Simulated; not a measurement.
System: Y2MnNiO6, space group P2_1/c.

```yaml
crystal:
  lattice:
    - [5.27991, 0.00000, 0.00000]
    - [0.00000, 5.59982, 0.00000]
    - [-5.22617, 0.00000, 7.57926]
  atoms:
    - { symbol: Y, position: [0.22961, 0.92928, 0.24871] }
    - { symbol: Y, position: [0.77039, 0.42928, 0.25129] }
    - { symbol: Y, position: [0.77039, 0.07072, 0.75129] }
    - { symbol: Y, position: [0.22961, 0.57072, 0.74871] }
    - { symbol: Mn, position: [0.50000, 0.50000, 0.50000] }
    - { symbol: Mn, position: [0.50000, 0.00000, 0.00000] }
    - { symbol: Ni, position: [0.00000, 0.50000, 0.00000] }
    - { symbol: Ni, position: [0.00000, 0.00000, 0.50000] }
    - { symbol: O, position: [0.14947, 0.68805, 0.44745] }
    - { symbol: O, position: [0.85053, 0.18805, 0.05255] }
    - { symbol: O, position: [0.85053, 0.31194, 0.55254] }
    - { symbol: O, position: [0.14947, 0.81195, 0.94746] }
    - { symbol: O, position: [0.74106, 0.70726, 0.05752] }
    - { symbol: O, position: [0.25894, 0.20726, 0.44248] }
    - { symbol: O, position: [0.25894, 0.29274, 0.94248] }
    - { symbol: O, position: [0.74106, 0.79274, 0.55752] }
    - { symbol: O, position: [0.36569, 0.96276, 0.75762] }
    - { symbol: O, position: [0.63431, 0.46276, 0.74238] }
    - { symbol: O, position: [0.63431, 0.03723, 0.24238] }
    - { symbol: O, position: [0.36569, 0.53724, 0.25762] }
```

Computed with an electronic-structure code: PBEsol with U = 2.4 eV on Mn d and U = 3.6 eV on Ni d; plane-wave spin-polarised DFT, collinear, default PAW files, exchange couplings from one run's states. Run with cutoff 420 eV, 6×4×4 k-mesh, Fermi-Dirac occupations, smearing width 0.05 eV, search for lower states off, 8×6×4 mesh for the sums, bands up to c136, PAW set soft 2, starting moments on Mn and Ni, summing to 9 μB. The run is spin-polarised. Functional: PBEsol with U = 2.4 eV on Mn d and U = 3.6 eV on Ni d. Couplings at constrained moments. The cell is a computed entry of a database, at its computed volume; whether it is the phase that this substance takes at low temperature was not checked, so the results belong to this structure alone. The program's own search for lower states was off in the run that this rests on.

Adiabatic magnons with no anisotropy gap and no damping.

Q: Predict the magnon branches.

Without anisotropy a common turn of all spins costs nothing, so the lowest branch starts at zero at Γ. It rises as q², as in a ferromagnet. The highest branch reaches 104 meV on this path, at Γ. No branch goes negative on this path.

The magnon branches at the labelled points (meV):

```tsv
point	branch 1	branch 2	branch 3	branch 4
Γ	0.0	25.6	70.0	103.5
0.45 of the way	7.6	27.6	59.6	85.2
(1/2 0 0)	37.2	38.6	39.0	39.0
0.55 of the way	37.7	37.9	46.4	47.5
(1/2 1/2 0)	37.3	37.3	53.2	53.2
0.55 of the way	12.9	33.2	53.1	77.6
Γ	0.0	25.6	70.0	103.5
0.45 of the way	2.4	22.1	72.4	98.1
(0 0 1/2)	11.3	11.3	83.3	83.3
0.45 of the way	13.6	32.1	54.6	75.2
(1/2 1/2 1/2)	29.3	29.3	66.1	66.1
0.55 of the way	36.8	36.8	47.1	47.1
(0 1/2 0)	25.7	25.7	57.8	57.8
```

The magnon branches as a text plot (rows in meV; labels by their first letter):

```
  101.3 |**                        ***
   97.0 |  *                      *   *
   92.7 |   *                    *     *
   88.4 |                               *
   84.1 |                      **        ****
   79.8 |    *                          * *  *
   75.5 |                     *        *   *  *
   71.2 |*    *              *     ****        *
   66.8 | **                      *         *   ******
   62.5 |   *  *            *    *           *    *   *
   58.2 |                  *   **                *     *       **
   53.9 |    ** *      ****   *               *         **   **
   49.6 |      *     **   ****                 **         * *
   45.3 |       **  **                                     *
   41.0 |        ****
   36.7 |        *************                 **       ****
   32.3 |      ***        *   ***             *  **   **    **
   28.0 | *****            *     ***         *    ****        **
   23.7 |*      *           *       ***          *              *
   19.4 |      *             *         *    *   *
   15.1 |     *                         * **  **
   10.8 |    *                *          *****
    6.5 |   *                  ***     **
    2.2 |***                      *****
         Γ       ^      ^           Γ    ^          ^           ^
```

Measured cost: 65 s on 1 × NVIDIA GB200 (shared by up to 2 runs) with 32 threads of Arm Neoverse V2, shared host (SCF, exchange couplings and bands, from a saved state, PBEsol+U, spin-polarised, Y2MnNiO6, 20 atoms, k-mesh 6×4×4, cutoff 420 eV). The earlier runs whose files it reads are not counted.

[Logs and program files are shortened in this print: banners, set-up blocks, solver, clock and traceback lines can be left out without a mark of their own.]

[Logs are printed without paths, hosts, clocks, repeated set-up lines and the standing remarks that a program may print on its own settings, such as how far it seeks lower states.]

[Hosts, paths, dates, database ids (printed as entryN), source tags and the programs' standing remarks are cut or masked in the printed files.]

[Where a cell is said to come from a database of computed structures, the database is the Materials Project.]
